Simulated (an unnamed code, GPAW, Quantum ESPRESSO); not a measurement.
# Monolayer Al2ZnS4: surface electronic structure, part 5 of 8

Aim: the bands that angle-resolved photoemission would see on monolayer Al2ZnS4, and the vacuum level.

unnamed code, Quantum ESPRESSO 7.5 and GPAW 26.7.0; DFT, LDA, plane-wave PAW, default files, scalar-relativistic (the session's first sound run).

So far, work function, upper face (eV): step 3 (relaxing the atoms, LDA) 6.96; step 4 (layer-resolved bands, DOS and potential, LDA) 6.96; step 5 (with PBEsol) 6.76.

### 6. The same cell in Quantum ESPRESSO

This step: DFT, LDA, plane waves, ultrasoft GBRV pseudopotentials, scalar-relativistic (Quantum ESPRESSO 7.5).

The main run's cell is run in Quantum ESPRESSO, with other potentials, to see which digits hang on the program.

File scf.in:

```
&control
  calculation = 'scf'
  prefix = 'pes'
  outdir = './tmp'
  pseudo_dir = './pp'
  tprnfor = .true.
  tefield = .true.
  dipfield = .true.
/
&system
  ibrav = 0
  nat = 7
  ntyp = 3
  ecutwfc = 40.0
  ecutrho = 200.0
  occupations = 'smearing'
  nbnd = 34
  smearing = 'fd'
  degauss = 0.00367
  edir = 3
  emaxpos = 0.98
  eopreg = 0.04
  eamp = 0.0
/
&electrons
  conv_thr = 7e-09
  mixing_beta = 0.3
  electron_maxstep = 120
  mixing_mode = 'local-TF'
/
ATOMIC_SPECIES
S 32.0600 s_lda_v1.4.uspp.F.UPF
Zn 65.3800 zn_lda_v1.uspp.F.UPF
Al 26.9815 al_lda_v1.uspp.F.UPF
CELL_PARAMETERS angstrom
 3.688017899 0.000000000 0.000000000
 -1.844008950 3.193917190 0.000000000
 0.000000000 0.000000000 24.011671572
ATOMIC_POSITIONS crystal
S 0.666666667 0.333333333 0.676491166
Zn 0.333333333 0.666666667 0.652681893
S 0.333333333 0.666666667 0.548438848
Al 0.666666667 0.333333333 0.504315319
S -0.000000000 -0.000000000 0.446960819
Al -0.000000000 -0.000000000 0.356281220
S 0.666666667 0.333333333 0.319170686
K_POINTS automatic
12 12 1 0 0 0
```

The run is started by

```bash
OMP_NUM_THREADS=1 mpirun -n 8 pw.x -nk 8 -in scf.in > scf.out
```

The log of the run:

```text
Program PWSCF v.7.5 starts

     This program is part of the open-source Quantum ESPRESSO suite
     for quantum simulation of materials; please cite
         "P. Giannozzi et al., J. Phys.:Condens. Matter 21 395502 (2009);
         "P. Giannozzi et al., J. Phys.:Condens. Matter 29 465901 (2017);
         "P. Giannozzi et al., J. Chem. Phys. 152 154105 (2020);
          URL
     in publications or presentations arising from this work. More details at

     Parallel version (MPI & OpenMP), running on       8 processor cores
     Number of MPI processes:                 8
     Threads/MPI process:                     1

     MPI processes distributed on     1 nodes
     2169 MiB available memory on the printing compute node when the environment starts

     Current dimensions of program PWSCF are:
     Max number of different atomic species (ntypx) = 10
     Max number of k-points (npk) =  40000
     Max angular momentum in pseudopotentials (lmaxx) =  4
     Presently no symmetry can be used with electric field

     K-points division:     npool     =       8
     Subspace diagonalization in iterative solution of the eigenvalue problem:
     a serial algorithm will be used

     G-vector sticks info
     --------------------
     sticks:   dense  smooth     PW     G-vecs:    dense   smooth      PW
     Sum         673     535    169                91297    65061   12045

     Using Slab Decomposition

     bravais-lattice index     =            0
     lattice parameter (alat)  =       6.9693  a.u.
     unit-cell volume          =    1908.6912 (a.u.)^3
     number of atoms/cell      =            7
     number of atomic types    =            3
     number of electrons       =        50.00
     number of Kohn-Sham states=           34
     kinetic-energy cutoff     =      40.0000  Ry
     charge density cutoff     =     200.0000  Ry
     scf convergence threshold =      7.0E-09
     mixing beta               =       0.3000
     number of iterations used =            8  local-TF  mixing
     Exchange-correlation= SLA  PZ   NOGX NOGC
                           (   1   1   0   0   0   0   0)

     celldm(1)=   6.969344  celldm(2)=   0.000000  celldm(3)=   0.000000
     celldm(4)=   0.000000  celldm(5)=   0.000000  celldm(6)=   0.000000

     crystal axes: (cart. coord. in units of alat)
               a(1) = (   1.000000   0.000000   0.000000 )
               a(2) = (  -0.500000   0.866025   0.000000 )
               a(3) = (   0.000000   0.000000   6.510725 )

     reciprocal axes: (cart. coord. in units 2 pi/alat)
               b(1) = (  1.000000  0.577350 -0.000000 )
               b(2) = (  0.000000  1.154701  0.000000 )
               b(3) = (  0.000000 -0.000000  0.153593 )

     PseudoPot. # 1 for S  read from file:
     ./pp/s_lda_v1.4.uspp.F.UPF
     Pseudo is Ultrasoft + core correction, Zval =  6.0
     Generated by new atomic code, or converted to UPF format
     Using radial grid of  907 points,  6 beta functions with:
                l(1) =   0
                l(2) =   0
                l(3) =   1
                l(4) =   1
                l(5) =   2
                l(6) =   2
     Q(r) pseudized with  8 coefficients,  rinner =    1.300   1.300   1.300
                                                       1.300   1.300

     PseudoPot. # 2 for Zn read from file:
     ./pp/zn_lda_v1.uspp.F.UPF
     Pseudo is Ultrasoft, Zval = 20.0
     Generated by new atomic code, or converted to UPF format
     Using radial grid of  943 points,  6 beta functions with:
                l(1) =   0
                l(2) =   0
                l(3) =   1
                l(4) =   1
                l(5) =   2
                l(6) =   2
     Q(r) pseudized with  8 coefficients,  rinner =    1.100   1.100   1.100
                                                       1.100   1.100

     PseudoPot. # 3 for Al read from file:
     ./pp/al_lda_v1.uspp.F.UPF
     Pseudo is Ultrasoft + core correction, Zval =  3.0
     Generated by new atomic code, or converted to UPF format
     Using radial grid of  893 points,  3 beta functions with:
                l(1) =   0
                l(2) =   1
                l(3) =   2
     Q(r) pseudized with  8 coefficients,  rinner =    0.900   0.900   0.900
                                                       0.900   0.900

     atomic species   valence    mass     pseudopotential
     S                 6.00    32.06000     S ( 1.00)
     Zn               20.00    65.38000     Zn( 1.00)
     Al                3.00    26.98150     Al( 1.00)

     No symmetry found

   Cartesian axes

     site n.     atom                  positions (alat units)
         1        S      tau(   1) = (   0.5000000   0.2886751   4.4044482  )
         2        Zn     tau(   2) = (  -0.0000000   0.5773503   4.2494325  )
         3        S      tau(   3) = (  -0.0000000   0.5773503   3.5707347  )
         4        Al     tau(   4) = (   0.5000000   0.2886751   3.2834585  )
         5        S      tau(   5) = (   0.0000000   0.0000000   2.9100391  )
         6        Al     tau(   6) = (   0.0000000   0.0000000   2.3196492  )
         7        S      tau(   7) = (   0.5000000   0.2886751   2.0780327  )

     number of k points=    74  Fermi-Dirac smearing, width (Ry)=  0.0037
                       cart. coord. in units 2pi/alat
        k(    1) = (   0.0000000   0.0000000   0.0000000), wk =   0.0138889
        k(    2) = (   0.0000000   0.0962250   0.0000000), wk =   0.0277778
        k(    3) = (   0.0000000   0.1924501   0.0000000), wk =   0.0277778
        k(    4) = (   0.0000000   0.2886751   0.0000000), wk =   0.0277778
        k(    5) = (   0.0000000   0.3849002   0.0000000), wk =   0.0277778
        k(    6) = (   0.0000000   0.4811252   0.0000000), wk =   0.0277778
        k(    7) = (   0.0000000  -0.5773503   0.0000000), wk =   0.0138889
        k(    8) = (   0.0833333   0.0481125   0.0000000), wk =   0.0277778
        k(    9) = (   0.0833333   0.1443376   0.0000000), wk =   0.0277778
        k(   10) = (   0.0833333   0.2405626   0.0000000), wk =   0.0277778
        k(   11) = (   0.0833333   0.3367877   0.0000000), wk =   0.0277778
        k(   12) = (   0.0833333   0.4330127   0.0000000), wk =   0.0277778
        k(   13) = (   0.0833333   0.5292377   0.0000000), wk =   0.0277778
        k(   14) = (   0.0833333  -0.5292377   0.0000000), wk =   0.0277778
        k(   15) = (   0.0833333  -0.4330127   0.0000000), wk =   0.0277778
        k(   16) = (   0.0833333  -0.3367877   0.0000000), wk =   0.0277778
[...]
-4.0934  -3.8236  -3.0145  -2.8915  -2.6272  -1.8570  -0.6453  -0.2498
     0.3554   1.5750   2.4841   3.0775   3.5267   3.8878   4.0614   4.4158
     5.0513   5.2690

          k = 0.0000 0.2887 0.0000 (  8126 PWs)   bands (ev):

  -123.6062 -78.2475 -78.2296 -78.2295 -14.8811 -14.2171 -12.8612 -11.5265
    -7.0123  -6.0415  -5.9270  -5.8779  -5.5996  -5.4857  -5.4496  -5.1171
    -4.3517  -4.2487  -3.3633  -3.1690  -2.8824  -1.9057  -1.5880  -0.1919
    -0.0457   1.2055   2.3074   3.1385   3.8485   4.4055   4.4659   5.0080
     5.1167   5.5349

          k = 0.0000 0.3849 0.0000 (  8150 PWs)   bands (ev):

[...]
5.4621   5.8619

          k = 0.0000 0.4811 0.0000 (  8176 PWs)   bands (ev):

[...]
5.6360   6.1891

          k = 0.0000-0.5774 0.0000 (  8180 PWs)   bands (ev):

[...]
5.5886   6.3461

          k = 0.0833 0.0481 0.0000 (  8062 PWs)   bands (ev):

[...]
4.7046   4.7332

          k = 0.0833 0.1443 0.0000 (  8103 PWs)   bands (ev):

[...]
5.0809   5.1206

          k = 0.0833 0.2406 0.0000 (  8126 PWs)   bands (ev):

[...]
5.1486   5.5309

          k = 0.0833 0.3368 0.0000 (  8145 PWs)   bands (ev):

[...]
5.2423   5.7708

          k = 0.0833 0.4330 0.0000 (  8174 PWs)   bands (ev):

[...]
5.7471   5.9782

          k = 0.0833 0.5292 0.0000 (  8164 PWs)   bands (ev):

[...]
5.6938   6.4586

          k = 0.0833-0.5292 0.0000 (  8164 PWs)   bands (ev):

[...]
k = 0.0833-0.4330 0.0000 (  8174 PWs)   bands (ev):

[...]
k = 0.0833-0.3368 0.0000 (  8145 PWs)   bands (ev):

[...]
k = 0.0833-0.2406 0.0000 (  8126 PWs)   bands (ev):

[...]
k = 0.0833-0.1443 0.0000 (  8103 PWs)   bands (ev):

[...]
k = 0.0833-0.0481 0.0000 (  8062 PWs)   bands (ev):

[...]
k = 0.1667 0.0962 0.0000 (  8062 PWs)   bands (ev):

[...]
k = 0.1667 0.1925 0.0000 (  8126 PWs)   bands (ev):

[...]
k = 0.1667 0.2887 0.0000 (  8163 PWs)   bands (ev):

[...]
k = 0.1667 0.3849 0.0000 (  8185 PWs)   bands (ev):

[...]
k = 0.1667-0.4811 0.0000 (  8183 PWs)   bands (ev):

[...]
k = 0.1667-0.3849 0.0000 (  8185 PWs)   bands (ev):

[...]
k = 0.1667-0.2887 0.0000 (  8163 PWs)   bands (ev):

[...]
k = 0.1667-0.1925 0.0000 (  8126 PWs)   bands (ev):

[...]
k = 0.1667-0.0962 0.0000 (  8062 PWs)   bands (ev):

[...]
k = 0.2500-0.4330 0.0000 (  8207 PWs)   bands (ev):

[...]
k = 0.2500-0.3368 0.0000 (  8185 PWs)   bands (ev):

[...]
k = 0.2500-0.2406 0.0000 (  8145 PWs)   bands (ev):

[...]
k = 0.2500-0.1443 0.0000 (  8126 PWs)   bands (ev):

[...]
k = 0.2500-0.0481 0.0000 (  8126 PWs)   bands (ev):

[...]
k = 0.3333-0.3849 0.0000 (  8183 PWs)   bands (ev):

[...]
k = 0.3333-0.2887 0.0000 (  8174 PWs)   bands (ev):

[...]
k = 0.3333-0.1925 0.0000 (  8150 PWs)   bands (ev):

[...]
k = 0.3333-0.0962 0.0000 (  8145 PWs)   bands (ev):

[...]
k = 0.4167 0.2406 0.0000 (  8176 PWs)   bands (ev):

[...]
k = 0.4167 0.3368 0.0000 (  8164 PWs)   bands (ev):

[...]
k = 0.4167 0.4330 0.0000 (  8175 PWs)   bands (ev):

[...]
k = 0.4167 0.5292 0.0000 (  8177 PWs)   bands (ev):

[...]
k = 0.4167 0.6255 0.0000 (  8177 PWs)   bands (ev):

[...]
k = 0.4167 0.7217 0.0000 (  8175 PWs)   bands (ev):

[...]
k = 0.4167-0.3368 0.0000 (  8164 PWs)   bands (ev):

[...]
k = 0.4167-0.2406 0.0000 (  8176 PWs)   bands (ev):

[...]
k = 0.4167-0.1443 0.0000 (  8174 PWs)   bands (ev):

[...]
k = 0.4167-0.0481 0.0000 (  8185 PWs)   bands (ev):

[...]
k = 0.4167 0.0481 0.0000 (  8185 PWs)   bands (ev):

[...]
k = 0.4167 0.1443 0.0000 (  8174 PWs)   bands (ev):

[...]
5.7471   5.9782

          k =-0.5000-0.2887 0.0000 (  8180 PWs)   bands (ev):

[...]
5.5886   6.3461

          k =-0.5000-0.1925 0.0000 (  8164 PWs)   bands (ev):

[...]
5.6938   6.4586

          k =-0.5000-0.0962 0.0000 (  8183 PWs)   bands (ev):

[...]
5.8970   6.2255

          k =-0.5000-0.0000 0.0000 (  8207 PWs)   bands (ev):

[...]
5.7134   5.8855

          k =-0.5000 0.0962 0.0000 (  8183 PWs)   bands (ev):

[...]
5.8970   6.2255

          k =-0.5000 0.1925 0.0000 (  8164 PWs)   bands (ev):

  -123.6062 -78.2475 -78.2297 -78.2296 -14.2164 -13.5403 -12.7301 -11.0676
    -8.0200  -6.9568  -6.1069  -5.8332  -5.7831  -5.5053  -5.4380  -5.2312
    -5.0093  -4.4980  -4.3136  -3.9031  -3.5634  -2.3732  -2.0987  -0.9933
    -0.0173   0.6988   1.8494   2.3414   4.1160   4.2219   4.7718   5.2950
     5.6938   6.4586

          k =-0.5000-0.8660 0.0000 (  8180 PWs)   bands (ev):

  -123.6062 -78.2475 -78.2297 -78.2295 -14.2106 -13.5303 -12.7437 -11.0652
    -8.1123  -7.0263  -6.1404  -5.8435  -5.7817  -5.4781  -5.4255  -5.2056
    -4.7872  -4.5654  -4.0747  -3.8857  -3.7164  -2.2071  -2.1158  -0.7479
    -0.0495   0.3239   1.5327   2.1416   3.9658   4.4931   4.6307   5.0038
     5.5886   6.3461

     the Fermi energy is     0.5257 ev

!    total energy              =    -571.33913989 Ry
     estimated scf accuracy    <          6.3E-09 Ry
     smearing contrib. (-TS)   =      -0.00046348 Ry
     internal energy E=F+TS    =    -571.33867641 Ry

     The total energy is F=E-TS. E is the sum of the following terms:
     one-electron contribution =   -2387.49703527 Ry
     hartree contribution      =    1200.05581545 Ry
     xc contribution           =     -83.78966927 Ry
     ewald contribution        =     699.89114103 Ry
     electric field correction =       0.00107165 Ry

     convergence has been achieved in  22 iterations

     negative rho (up, down):  4.270E-04 0.000E+00

     Forces acting on atoms (cartesian axes, Ry/au):

     atom    1 type  1   force =    -0.00000031    0.00000001    0.00487769
     atom    2 type  2   force =     0.00000186    0.00000015    0.00255556
     atom    3 type  1   force =    -0.00000020    0.00000001   -0.00038356
     atom    4 type  3   force =    -0.00000028   -0.00000003    0.00061141
     atom    5 type  1   force =    -0.00000048   -0.00000010   -0.00013969
     atom    6 type  3   force =    -0.00000029   -0.00000003   -0.00317759
     atom    7 type  1   force =    -0.00000029   -0.00000001   -0.00434381

     Total force =     0.007735     Total SCF correction =     0.000579

     XML data file, charge density, pseudopotentials, collected wavefunctions

     Called by init_run:

     Called by electrons:

     Called by c_bands:

     Called by *egterg:

     Called by h_psi:

     General routines

     Parallel routines

=------------------------------------------------------------------------------=
   JOB DONE.
=------------------------------------------------------------------------------=
[key lines of the parts left out:]
Dipole field         -0.0027 Ry au,
```

This step gave:

```
free energy  : -7773.4650 eV
Fermi energy : 0.5257 eV
```

### 7. Quantum ESPRESSO: planar potential

pp.x writes the bare plus Hartree potential and average.x takes its planar mean, whose flat part in the vacuum is the vacuum level.

File pp.in:

```
&inputpp
  prefix = 'pes'
  outdir = './tmp'
  filplot = 'v.dat'
  plot_num = 11
/
```

File average.in:

```
1
v.dat
1.0
400
3
3.779
```

The run is started by

```bash
OMP_NUM_THREADS=1 pp.x -in pp.in > pp.out
OMP_NUM_THREADS=1 average.x < average.in > average.out
```

The log of the run:

```text
[banner, memory and clock lines left out]
Program POST-PROC v.7.5 starts

          URL

     ./tmp/pes.save/

     IMPORTANT: XC functional enforced from input :
     Exchange-correlation= PZ
                           (   1   1   0   0   0   0   0)
     Any further DFT definition will be discarded
     Please, verify this is what you really want

     G-vector sticks info

     negative rho (up, down):  4.270E-04 0.000E+00

     Adding external electric field

     Computed dipole along edir(3) :
        Dipole               -0.4034 Ry au,         -1.0255 Debye
        Dipole field         -0.0027 Ry au,

        Potential amp.        0.2314 Ry
        Total length         43.5605 bohr

     Calling punch_plot, plot_num =  11

     Adding external electric field

     Computed dipole along edir(3) :
        Dipole               -0.4034 Ry au,         -1.0255 Debye
        Dipole field         -0.0027 Ry au,

        Potential amp.        0.2314 Ry
        Total length         43.5605 bohr

     Writing data to file  v.dat
     Message from routine chdens:
     namelist plot not found or invalid, exiting
```

This step gave:

```yaml
work_function_upper_face: 6.958 eV
work_function_lower_face: 3.679 eV
```

The planar mean, electrostatic potential oscillates, so the rows of the table below give means over windows of 1 Å about each position, cut where the curve ends. Its maxima inside the range that stand out by 2 % of the span (Å: eV): 9.7: 0.754, 11.4: -5.10, 14.4: 3.73, 23.3: 6.96. Its minima: 7.8: -14.2, 10.7: -10.4, 13.1: -11.4, 16.1: -13.9.

From the Fermi level. The planar mean, electrostatic potential by z; means over each step:

```csv
z (Å),"planar mean, electrostatic potential (eV)"
0,4.47
1,3.68
2,3.68
3,3.68
4,3.68
5,3.66
6,3.32
7,-2.90
8,-12.9
9,-5.62
10,-1.79
11,-8.11
12,-7.83
13,-9.85
14,0.772
15,-0.138
16,-11.3
17,1.34
18,6.67
19,6.95
20,6.96
21,6.96
22,6.96
23,6.96
```

[end of part 5 of 8]

[Logs are printed without paths, hosts, clocks, repeated set-up lines and the standing remarks that a program may print on its own settings, such as how far it seeks lower states.]

[Hosts, paths, dates, database ids (printed as entryN), source tags and the programs' standing remarks are cut or masked in the printed files.]

[Maps of the electrostatic potential energy from the unnamed code leave out the sawtooth potential of an applied field or a dipole correction, so their vacuum need not be flat; work functions include it.]
